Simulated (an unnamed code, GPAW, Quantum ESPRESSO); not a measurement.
# The (100) face of zinc-blende GaAs (slab Ga8As7): surface electronic structure

Wanted: the bands by layer, the work function or ionisation potential, and valence spectra of the (100) face of zinc-blende GaAs (slab Ga8As7).

Calculated with the unnamed code, Quantum ESPRESSO 7.5 and GPAW 26.7.0; DFT, PBE, plane-wave PAW, default files, scalar-relativistic, in the first sound run; inputs show where later runs differ.

## (1) The structure

It takes space group F-43m (No. 216, cubic). The conventional cell has a = 5.654 Å, b = 5.654 Å, c = 5.654 Å, α = 90.00°, β = 90.00°, γ = 90.00°. As has 4 Ga at 2.45 Å nearest. Ga has 4 As at 2.45 Å nearest. Farther neighbours are not listed.

Coordinates:

```cif
data_structure
_symmetry_space_group_name_H-M 'F-43m'
_symmetry_Int_Tables_number 216
_cell_length_a 5.6537
_cell_length_b 5.6537
_cell_length_c 5.6537
_cell_angle_alpha 90.000
_cell_angle_beta 90.000
_cell_angle_gamma 90.000
_cell_volume 180.72
loop_
_atom_site_label
_atom_site_type_symbol
_atom_site_symmetry_multiplicity
_atom_site_Wyckoff_symbol
_atom_site_fract_x
_atom_site_fract_y
_atom_site_fract_z
_atom_site_occupancy
As1 As 4 c 0.25000 0.25000 0.25000 1
Ga1 Ga 4 a 0.00000 0.00000 0.00000 1
```

## (2) The crystal that the slab is cut from

The crystal itself, as given and without relaxation, is the reference for what the surface changes.

Input file input.yaml:

```yaml
crystal:
  lattice:
    - [0.0, 2.82685, 2.82685]
    - [2.82685, 0.0, 2.82685]
    - [2.82685, 2.82685, 0.0]
  atoms:
    - { symbol: As, position: [0.75, 0.75, 0.75] }
    - { symbol: Ga, position: [0.0, 0.0, 0.0] }
kpoints:
  mp_grid: { grid: [8, 8, 8] }
scf:
  occupations: { method: fermi_dirac, width: 0.05 }
  n_extra_bands: 4
hamiltonian:
  xc: pbe
  pseudopotentials: { kind: paw }
output:
  forces: true
  stress: true
```

On the command line:

```bash
> dft run input.yaml --threads 4 --pin off --max-ram 14336MiB --backend cpu --events-out ev --progress --plain --runs-dir out
```

Numbers of over 12 decimals in the logs are rounded to 6 here.

What it wrote:

```text
scf.n_extra_bands = 4 over 14 filled bands (N_el = 28.0): the run solves 18 bands
Engine: dft, aarch64-unknown-linux-gnu
Pseudopotentials: kind: paw
Pseudopotential: As, paw, valence charge 15, recommended cutoff 420 eV (normal), As.paw
Pseudopotential: Ga, paw, valence charge 13, recommended cutoff 420 eV (normal), Ga.paw
Functional definition: PBE
  parameter kappa = 0.804
  parameter beta = 0.066725
  exchange = pbe_x(kappa = kappa, mu = beta*pi^2/3)
  correlation = pbe_c(beta = beta)
Crystal: 2 atoms, lattice volume = 45.179 Å³
Basis set: ecut = 420 eV, 893 PW (Γ), exchange–correlation on 54×54×54 points (8 copies of the dense FFT grid, shifted against one another)
Bands: 18, of which v1, the nominal top of the filled ones, is band 14 counted from 1 (13 counted from 0)
Symmetry: 24 space group operations
Space group: F-43m (ITA 216), of the structure as read, at distance tolerance 3.6e-5 Å
k-points: 29 of 512 (time reversal used)
Non-local potential: As, projectors of the file, l = 0: 2, l = 1: 2, l = 2: 3, l = 3: 1
Non-local potential: Ga, projectors of the file, l = 0: 2, l = 1: 2, l = 2: 3, l = 3: 1
PAW form: soft (Blöchl's): semilocal exchange-correlation on the pseudo side does not see the compensation charge
PAW one-centre angular grid: As, 590 points (default); XC on 64 Gauss nodes
PAW one-centre angular grid: Ga, 590 points (default); XC on 64 Gauss nodes
Initial density: superposition of atomic densities (neutral atoms: chi_scale 0, normalization atom), corrected by the library's trained network
Initial wavefunctions: pseudopotential atomic-orbital guess
Functional: x = pbe(κ = 0.804, μ = 0.219515), c = pbe(β = 0.066725)
SCF iter   1: F=—  HF=-8639.835146 eV  |F-HF|=—  |Δ(HF+E_count)|=         —  Δρ=1.75e-3  dr2=2.36e-3  ethr=1.77e-3  ⟨swp⟩=5.9  Hψ=2529  notcnv=0
preconditioner: auto → none  [insulator: Δε(μ)=0.507 eV  Ē_g=15.490 eV  σ=0.050 eV  W_gap=0.99  n_scr=14 (ndim 8)  ℏωp=23.4 eV  f_vac=0.086  D(μ)=0.00/eV (n_scr^D=0)  ε∞_Penn≈3.3]
SCF iter   2: F=—  HF=-8639.834119 eV  |F-HF|=—  |Δ(HF+E_count)|=   1.03e-3  Δρ=8.69e-4  dr2=3.17e-4  ethr=8.42e-6  ⟨swp⟩=2.0  Hψ=1039  notcnv=0
SCF iter   3: F=—  HF=-8639.834032 eV  |F-HF|=—  |Δ(HF+E_count)|=   8.69e-5  Δρ=2.67e-4  dr2=3.94e-5  ethr=1.13e-6  ⟨swp⟩=2.0  Hψ=783  notcnv=0
SCF iter   4: F=—  HF=-8639.834048 eV  |F-HF|=—  |Δ(HF+E_count)|=   1.61e-5  Δρ=1.34e-4  dr2=1.12e-5  ethr=1.41e-7  ⟨swp⟩=2.6  Hψ=785  notcnv=0
SCF iter   5: F=—  HF=-8639.834055 eV  |F-HF|=—  |Δ(HF+E_count)|=   6.96e-6  Δρ=3.79e-5  dr2=7.09e-7  ethr=3.99e-8  ⟨swp⟩=2.0  Hψ=638  notcnv=0
SCF iter   6: F=-8639.834055 eV  HF=-8639.834055 eV  |F-HF|=3.58e-10  |Δ(HF+E_count)|=   5.53e-7  Δρ=4.82e-6  dr2=1.83e-8  ethr=3.57e-10  ⟨swp⟩=4.3  Hψ=1876  notcnv=0
SCF 1 converged in 6 iterations: F = -8639.834055 eV  dr2 = 1.83e-8
  greatest PAW one-centre occupation: 0.999 electrons in one spin orbital (limit 2), on the As atom at site 0 (counted from 0), in its partial waves of l = 2
SCF converged after 6 iterations
Free energy (F): -8639.834055 eV
Harris-Foulkes:  -8639.834055 eV  (|F-HF|=3.58e-10)
Internal energy: -8639.834030 eV  (E = F + TS)
E sigma→0 (E₀):  -8639.834043 eV
Entropy (-TS):   -0.000025 eV (-0.013 meV/atom)
Fermi energy:    8.471063 eV
--- Per-component energies (eV) ---
  E_band       = -311.943658
  E_kinetic    = 219.488615
  E_local      = -3915.502156  (includes V_loc(G=0)·N_el)
  E_nonlocal   = -245.780403
  E_hartree    = 1973.458156
  E_xc         = -148.501547
  E_vxc        = -137.537159  (∫ρ·V_xc dr)
  E_paw        = -3824.268769  (= ΣΔE_a)
  E_vpaw       = -179.532914  (= ΣTr[D̂ρ^β])
  E_aug_tail   = -0.000138  (compensation charges beyond the density's cutoff)
  E_ewald      = -2698.727786
  E_smearing   = -0.000025  (= −TS)
  E_closure    = 0.000000  (closes the sum)
  Σ components = -8639.834055   (vs F -8639.834055, Δ=0.00e0)
--- Forces (eV/Å), atoms counted from 1 ---
  atom   1  As     0.00000000    -0.00000000     0.00000000
  atom   2  Ga    -0.00000000     0.00000000     0.00000000
  max |Σ_I F_I| component: 1.67e-16 eV/Å
--- Stress (GPa, compression-positive) ---
        3.270605      -0.000000       0.000000
       -0.000000       3.270605       0.000000
       -0.000000       0.000000       3.270605
  P = ⅓ Tr σ = 3.2706 GPa (32.706 kbar)
```

Wall time 0.68 s (4 threads of Arm Neoverse V2, shared host); peak memory 0.33 GiB; 2.2 s of CPU time.

Reading the cycles: dr2 is the Hartree energy of the density residual (eV), the measure of convergence; HF is the Harris–Foulkes estimate of the energy, which meets the free energy F at convergence.

This step gave:

* free energy: -8639.8341 eV
* Fermi energy: 8.471 eV
* gap by band count: 0.5155 eV
* symmetry operations: 24
* pressure: 3.271 GPa

At this lattice the functional leaves a pressure of 3.3 GPa, which widens the bands against the functional's own equilibrium.

The run ends at a pressure of 3.27 GPa.

## (3) Relaxing the atoms

System of this step: Ga8As7. The cell holds 15 atoms: 8 Ga and 7 As. Cell: a = 3.998 Å, b = 5.654 Å, c = 32.788 Å, α = 90.0°, β = 90.0°, γ = 135.0°. It derives from GaAs. How the cell was made: not stoichiometric; both faces alike. Regions: L1, 1 atom (1 Ga); L2, 1 atom (1 As); L3, 1 atom (1 Ga); mid, 1 atom (1 As); rest, 11 atoms (5 As and 6 Ga). Vacuum lies along c.

The cut or typed positions aren't at rest, and spectra shift with geometry, so the relaxation comes first. 5 atoms are held to stand for the bulk.

Input file input.yaml:

```yaml
crystal:
  lattice:
    - [3.9977696088, 0.0, 0.0]
    - [-3.9977696088, 3.9977696088, 0.0]
    - [0.0, 0.0, 32.78795]
  atoms:
    - { symbol: Ga, position: [1.0, 1.0, 0.801756438] }
    - { symbol: As, position: [0.5, 1.0, 0.758648375] }
    - { symbol: Ga, position: [1.0, 0.5, 0.715540313] }
    - { symbol: As, position: [0.5, 0.5, 0.67243225] }
    - { symbol: Ga, position: [1.0, 1.0, 0.629324188] }
    - { symbol: As, position: [0.5, 1.0, 0.586216125] }
    - { symbol: Ga, position: [1.0, 0.5, 0.543108063] }
    - { symbol: As, position: [0.5, 0.5, 0.5] }
    - { symbol: Ga, position: [1.0, 1.0, 0.456891937] }
    - { symbol: As, position: [0.5, 1.0, 0.413783875] }
    - { symbol: Ga, position: [1.0, 0.5, 0.370675812] }
    - { symbol: As, position: [0.5, 0.5, 0.32756775] }
    - { symbol: Ga, position: [1.0, 1.0, 0.284459687] }
    - { symbol: As, position: [0.5, 1.0, 0.241351625] }
    - { symbol: Ga, position: [1.0, 0.5, 0.198243562] }
kpoints:
  mp_grid: { grid: [10, 10, 1] }
scf:
  occupations: { method: fermi_dirac, width: 0.05 }
  n_extra_bands: 13
hamiltonian:
  xc: pbe
  pseudopotentials: { kind: paw }
output:
  forces: true
  write_potential: true
  volumetric_format: []
relax:
  f_tol: 0.03
  max_steps: 45
  constraints: [{ sites: [5, 6, 7, 8, 9] }]
```

What it wrote:

```text
[...]
Crystal: 15 atoms, lattice volume = 524.022 Å³
Basis set: ecut = 420 eV, 10261 PW (Γ), exchange–correlation on 54×80×450 points (8 copies of the dense FFT grid, shifted against one another)
Bands: 118, of which v1, the nominal top of the filled ones, is band 105 counted from 1 (104 counted from 0)
Symmetry: 8 space group operations
[...]
k-points: 21 of 100
[...]
SCF iter   1: F=—  HF=-64259.051625 eV  |F-HF|=—  |Δ(HF+E_count)|=         —  Δρ=2.88e-3  dr2=3.61e-1  ethr=1.77e-3  ⟨swp⟩=5.9  Hψ=8709  notcnv=0  defer=27
[...]
SCF iter   9: F=-64259.013767 eV  HF=-64259.013768 eV  |F-HF|=4.81e-7  |Δ(HF+E_count)|=   2.91e-6  Δρ=2.17e-5  dr2=3.56e-6  ethr=1.08e-8  ⟨swp⟩=10.8  Hψ=23698  notcnv=0
SCF 1 converged in 9 iterations: F = -64259.013767 eV  dr2 = 3.56e-6
[...]
relax step   1: F+E_penalty+E_count = -64259.01376724 eV  Δ(F+E_penalty+E_count) = +0.000e0 eV  max|allowed force component| = 1.029e0 eV/Å  Δτ_max = 0.0000 Å  (9 SCF iters, dr2 threshold 2.25e-5 eV, accepted)
[...]
iter 1 solved again at ethr=4.01e-5 eV; its pass at ethr=3.10e-3 eV (dr2=8.38e-2 eV) is discarded
[...]
SCF iter   7: F=-64259.225594 eV  HF=-64259.225609 eV  |F-HF|=1.58e-5  |Δ(HF+E_count)|=   5.69e-6  Δρ=6.15e-5  dr2=5.06e-5  ethr=3.17e-8  ⟨swp⟩=9.3  Hψ=21008  notcnv=0
SCF 2 converged in 7 iterations: F = -64259.225594 eV  dr2 = 5.06e-5
relax step   2: F+E_penalty+E_count = -64259.22559372 eV  Δ(F+E_penalty+E_count) = -2.118e-1 eV  max|allowed force component| = 2.708e-1 eV/Å  Δτ_max = 0.1946 Å  (7 SCF iters, dr2 threshold 6.62e-5 eV, accepted)
SCF iter   1: F=—  HF=-64259.282247 eV  |F-HF|=—  |Δ(HF+E_count)|=         —  Δρ=5.57e-3  dr2=8.76e-2  ethr=6.48e-4  ⟨swp⟩=4.0  Hψ=5393  notcnv=0  defer=68
[...]
SCF iter   9: F=-64259.275557 eV  HF=-64259.275558 eV  |F-HF|=6.43e-7  |Δ(HF+E_count)|=   8.12e-7  Δρ=9.75e-6  dr2=7.75e-7  ethr=2.19e-9  ⟨swp⟩=10.0  Hψ=21048  notcnv=0
SCF 3 converged in 9 iterations: F = -64259.275557 eV  dr2 = 7.75e-7
[...]
relax step   3: F+E_penalty+E_count = -64259.27555688 eV  Δ(F+E_penalty+E_count) = -4.996e-2 eV  max|allowed force component| = 4.436e-2 eV/Å  Δτ_max = 0.1804 Å  (9 SCF iters, dr2 threshold 4.58e-6 eV, accepted)
SCF iter   1: F=—  HF=-64259.275848 eV  |F-HF|=—  |Δ(HF+E_count)|=         —  Δρ=2.94e-4  dr2=3.01e-4  ethr=9.80e-7  ⟨swp⟩=2.0  Hψ=4426  notcnv=0  defer=107
[...]
SCF iter   7: F=-64259.275901 eV  HF=-64259.275901 eV  |F-HF|=4.30e-8  |Δ(HF+E_count)|=   2.42e-9  Δρ=1.08e-6  dr2=4.60e-8  ethr=4.78e-11  ⟨swp⟩=7.8  Hψ=15224  notcnv=0
SCF 4 converged in 7 iterations: F = -64259.275901 eV  dr2 = 4.60e-8
relax step   4: F+E_penalty+E_count = -64259.27590114 eV  Δ(F+E_penalty+E_count) = -3.443e-4 eV  max|allowed force component| = 7.410e-3 eV/Å  Δτ_max = 0.0081 Å  (7 SCF iters, accepted)
NSCF: frozen V_eff on 21 k-points
the band table was solved once a step of the walk had ended and its energy, with any forces and stress, was formed, with the checks that follow a solve (10620 applications of the Hamiltonian). They found nothing against the state; the energy, forces and stress were not computed again (output.eigenvalues in the input reference)
WARN: The output density's exchange-correlation potential varies sharply where the density is thin. Do not read a vacuum level from v_tot or v_xc, or from such a field of the output density. On a cell that repeats whose density bears no net charge and no dipole along the vacuum's axis use v_es (v_loc + v_h of the components); under efield.dipole_correction with no amplitude use v_es + v_field, which holds any externa [...]
SCF converged after 7 iterations
Free energy (F): -64259.275901 eV
[...]
Internal energy: -64259.213391 eV  (E = F + TS)
E sigma→0 (E₀):  -64259.244646 eV
Entropy (-TS):   -0.062510 eV (-4.167 meV/atom)
Fermi energy:    3.631233 eV
[...]
--- Forces (eV/Å), atoms counted from 1 ---
  atom   1  Ga     0.00000000     0.00000000     0.00207827
  atom   2  As    -0.00000000     0.00000000    -0.00600819
  atom   3  Ga    -0.00000000     0.00000000     0.00741046
  atom   4  As     0.00000000     0.00000000    -0.00679740
  atom   5  Ga    -0.00000000     0.00000000     0.00502146
  atom   6  As     0.00000000     0.00000000     0.29553749
  atom   7  Ga    -0.00000000     0.00000000     0.04383455
  atom   8  As     0.00000000     0.00000000    -0.00000000
  atom   9  Ga    -0.00000000     0.00000000    -0.04383455
  atom  10  As     0.00000000     0.00000000    -0.29553749
  atom  11  Ga    -0.00000000     0.00000000    -0.00502146
  atom  12  As     0.00000000     0.00000000     0.00679740
  atom  13  Ga    -0.00000000     0.00000000    -0.00741046
  atom  14  As    -0.00000000    -0.00000000     0.00600819
  atom  15  Ga     0.00000000     0.00000000    -0.00207827
  max |Σ_I F_I| component: 7.89e-17 eV/Å
--- Band table (eV; the first three rows and the last of 21) ---
  k-point 0: bands = [... 101 lower, 3.1873, 3.5303, 3.5303, 3.7849, 4.9417, 5.1387, 5.2388, 5.5659, ... 9 higher]
  k-point 1: bands = [... 101 lower, 3.2006, 3.5129, 3.6223, 3.6983, 5.1501, 5.3370, 5.5702, 5.6982, ... 9 higher]
  k-point 2: bands = [... 101 lower, 3.1869, 3.4527, 3.4728, 3.5484, 5.1227, 5.3630, 5.5626, 5.7618, ... 9 higher]
  k-point 20: bands = [... 101 lower, 1.0374, 1.0846, 3.3628, 3.3628, 4.1846, 4.2077, 5.2964, 5.5049, ... 9 higher]
--- Relaxed structure (4 steps of the walk, 4 accepted, 0 SCFs on fresh bases) ---
  F+E_penalty+E_count = -64259.27590114 eV   max|allowed force component| = 7.410e-3 eV/Å
  atoms:
    - { symbol: Ga, position: [1.0, 1.0, 0.813440] }
    - { symbol: As, position: [0.5, 1.0, 0.764165] }
    - { symbol: Ga, position: [1.0, 0.5, 0.719898] }
    - { symbol: As, position: [0.5, 0.5, 0.675268] }
    - { symbol: Ga, position: [1.0, 1.0, 0.630930] }
    - { symbol: As, position: [0.5, 1.0, 0.586216] }
    - { symbol: Ga, position: [1.0, 0.5, 0.543108] }
    - { symbol: As, position: [0.5, 0.5, 0.500000] }
    - { symbol: Ga, position: [1.0, 1.0, 0.456892] }
    - { symbol: As, position: [0.5, 1.0, 0.413784] }
    - { symbol: Ga, position: [1.0, 0.5, 0.369070] }
    - { symbol: As, position: [0.5, 0.5, 0.324732] }
    - { symbol: Ga, position: [1.0, 1.0, 0.280102] }
    - { symbol: As, position: [0.5, 1.0, 0.235835] }
    - { symbol: Ga, position: [1.0, 0.5, 0.186560] }
```

Run time: 3.2 min. Hardware: 4 threads; peak memory 2.1 GiB; 13 min of CPU time.

Relaxation path:

```tsv
step	energy less that of the first step (eV)	largest force component (eV/Å)
1	0.0000	1.0294
2	-0.2118	0.2708
3	-0.2618	0.0444
4	-0.2621	0.0074
```

Forces are held to the 8 operations that the run works with; a distortion that breaks them can't arise in this run.

The atoms that moved most (Å):

```tsv
atom	dx	dy	dz	length
Ga1	0.000	0.000	0.383	0.383
Ga15	0.000	0.000	-0.383	0.383
As2	0.000	0.000	0.181	0.181
As14	0.000	0.000	-0.181	0.181
Ga3	0.000	0.000	0.143	0.143
Ga13	0.000	0.000	-0.143	0.143
As4	0.000	0.000	0.093	0.093
As12	0.000	0.000	-0.093	0.093
```

This step gave:

```yaml
free_energy: -64259.2759 eV
energy_at_zero_smearing: -64259.2446 eV
smearing_term_ts: 0.06251 eV
fermi_energy: 3.631 eV
symmetry_operations: 8
work_function_upper_face: 4.715 eV
work_function_lower_face: 4.715 eV
```

The relaxation ends 17 meV an atom lower, with a largest force component of 0.0074 eV/Å on the free atoms.

## (4) Bands by layer

The main run: bands along the zone's path, each state's share in the top and middle regions, the DOS and the planar potential.

Input file input.yaml:

```yaml
crystal:
  lattice:
    - [3.9977696088, 0.0, 0.0]
    - [-3.9977696088, 3.9977696088, 0.0]
    - [0.0, 0.0, 32.78795]
  atoms:
    - { symbol: Ga, position: [1.0, 1.0, 0.8134402691] }
    - { symbol: As, position: [0.5, 1.0, 0.7641651212] }
    - { symbol: Ga, position: [1.0, 0.5, 0.7198984796] }
    - { symbol: As, position: [0.5, 0.5, 0.6752682572] }
    - { symbol: Ga, position: [1.0, 1.0, 0.6309299917] }
    - { symbol: As, position: [0.5, 1.0, 0.586216125] }
    - { symbol: Ga, position: [1.0, 0.5, 0.543108063] }
    - { symbol: As, position: [0.5, 0.5, 0.5] }
    - { symbol: Ga, position: [1.0, 1.0, 0.456891937] }
    - { symbol: As, position: [0.5, 1.0, 0.413783875] }
    - { symbol: Ga, position: [1.0, 0.5, 0.3690700083] }
    - { symbol: As, position: [0.5, 0.5, 0.3247317428] }
    - { symbol: Ga, position: [1.0, 1.0, 0.2801015204] }
    - { symbol: As, position: [0.5, 1.0, 0.2358348788] }
    - { symbol: Ga, position: [1.0, 0.5, 0.1865597309] }
kpoints:
  mp_grid: { grid: [14, 14, 1] }
scf:
  occupations: { method: fermi_dirac, width: 0.05 }
  n_extra_bands: 20
hamiltonian:
  xc: pbe
  pseudopotentials: { kind: paw }
output:
  forces: true
  write_potential: true
  volumetric_format: []
  dos:
    projected: true
    de: 0.05
    e_range: [-30, 12]
    method: { smearing: { sigma: 0.15, scheme: gaussian } }
  eigenstates:
    kpoints:
      - [0.5, 0.0, 0.0]
      - [0.45, 0.0, 0.0]
      - [0.4, 0.0, 0.0]
      - [0.35, 0.0, 0.0]
      - [0.3, 0.0, 0.0]
      - [0.25, 0.0, 0.0]
      # [... 28 more points ...]
      - [0.33333333, -0.33333333, 0.0]
      - [0.41666667, -0.41666667, 0.0]
    e_range: [-8.0, 4.0]
    unfold:
      supercell_matrix: [[1, 0, 0], [0, 1, 0], [0, 0, 1]]
      layers:
        axis: 3
        edges: [0.064564, 0.257968, 0.42859, 0.57141, 0.74203, 0.935435]
```

What it wrote:

```text
[...]
Crystal: 15 atoms, lattice volume = 524.022 Å³
Basis set: ecut = 420 eV, 10261 PW (Γ), exchange–correlation on 54×80×450 points (8 copies of the dense FFT grid, shifted against one another)
Bands: 125, of which v1, the nominal top of the filled ones, is band 105 counted from 1 (104 counted from 0)
Symmetry: 8 space group operations
[...]
k-points: 36 of 196
[...]
SCF iter   1: F=—  HF=-64259.290903 eV  |F-HF|=—  |Δ(HF+E_count)|=         —  Δρ=2.34e-3  dr2=8.20e-2  ethr=1.77e-3  ⟨swp⟩=5.8  Hψ=15620  notcnv=0  defer=180
[...]
SCF iter  11: F=-64259.278597 eV  HF=-64259.278597 eV  |F-HF|=5.90e-8  |Δ(HF+E_count)|=   4.44e-8  Δρ=2.57e-6  dr2=9.12e-8  ethr=4.78e-11  ⟨swp⟩=14.2  Hψ=34796  notcnv=0
SCF 1 converged in 11 iterations: F = -64259.278597 eV  dr2 = 9.12e-8
[...]
SCF converged after 11 iterations
Free energy (F): -64259.278597 eV
[...]
Internal energy: -64259.216058 eV  (E = F + TS)
E sigma→0 (E₀):  -64259.247327 eV
Entropy (-TS):   -0.062540 eV (-4.169 meV/atom)
Fermi energy:    3.635046 eV
[...]
--- Forces (eV/Å), atoms counted from 1 ---
  atom   1  Ga     0.00000000     0.00000000     0.00737498
  atom   2  As    -0.00000000    -0.00000000    -0.01487018
  atom   3  Ga    -0.00000000    -0.00000000     0.01317605
  atom   4  As     0.00000000     0.00000000    -0.00925211
  atom   5  Ga    -0.00000000    -0.00000000     0.00687505
  atom   6  As     0.00000000     0.00000000     0.29444493
  atom   7  Ga    -0.00000000    -0.00000000     0.04396594
  atom   8  As     0.00000000     0.00000000    -0.00000000
  atom   9  Ga    -0.00000000     0.00000000    -0.04396594
  atom  10  As     0.00000000    -0.00000000    -0.29444493
  atom  11  Ga    -0.00000000    -0.00000000    -0.00687505
  atom  12  As     0.00000000     0.00000000     0.00925211
  atom  13  Ga    -0.00000000     0.00000000    -0.01317605
  atom  14  As    -0.00000000    -0.00000000     0.01487018
  atom  15  Ga     0.00000000    -0.00000000    -0.00737498
  max |Σ_I F_I| component: 3.47e-17 eV/Å
--- Band table (eV; the first three rows and the last of 36) ---
  k-point 0: bands = [... 101 lower, 3.1850, 3.5266, 3.5266, 3.7832, 4.9400, 5.1330, 5.2332, 5.5621, ... 16 higher]
  k-point 1: bands = [... 101 lower, 3.2097, 3.5181, 3.6656, 3.6952, 5.0741, 5.2673, 5.4414, 5.6936, ... 16 higher]
  k-point 2: bands = [... 101 lower, 3.1918, 3.4898, 3.5218, 3.6750, 5.2049, 5.4213, 5.5609, 5.7222, ... 16 higher]
  k-point 35: bands = [... 101 lower, 1.0387, 1.0848, 3.3664, 3.3664, 4.1875, 4.2108, 5.2920, 5.5001, ... 16 higher]
```

Elapsed: 4.1 min, on 4 threads; peak memory 3.2 GiB.

Numbers from this step:

```
free energy                                    : -64259.2786 eV
energy at zero smearing                        : -64259.2473 eV
smearing term TS                               : 0.06254 eV
Fermi energy                                   : 3.635 eV
zero of energy                                 : Fermi level
share of occupied states in no projected shell : 0.0022 of the occupied states in the window
DOS at the Fermi level                         : 7.071 states/eV/cell
work function, upper face                      : 4.716 eV
work function, lower face                      : 4.716 eV
```

(Continued in part 2 of 8.)

[Logs are printed without paths, hosts, clocks, repeated set-up lines and the standing remarks that a program may print on its own settings, such as how far it seeks lower states.]

[Hosts, paths, dates, database ids (printed as entryN), source tags and the programs' standing remarks are cut or masked in the printed files.]

[Maps of the electrostatic potential energy from the unnamed code leave out the sawtooth potential of an applied field or a dipole correction, so their vacuum need not be flat; work functions include it.]
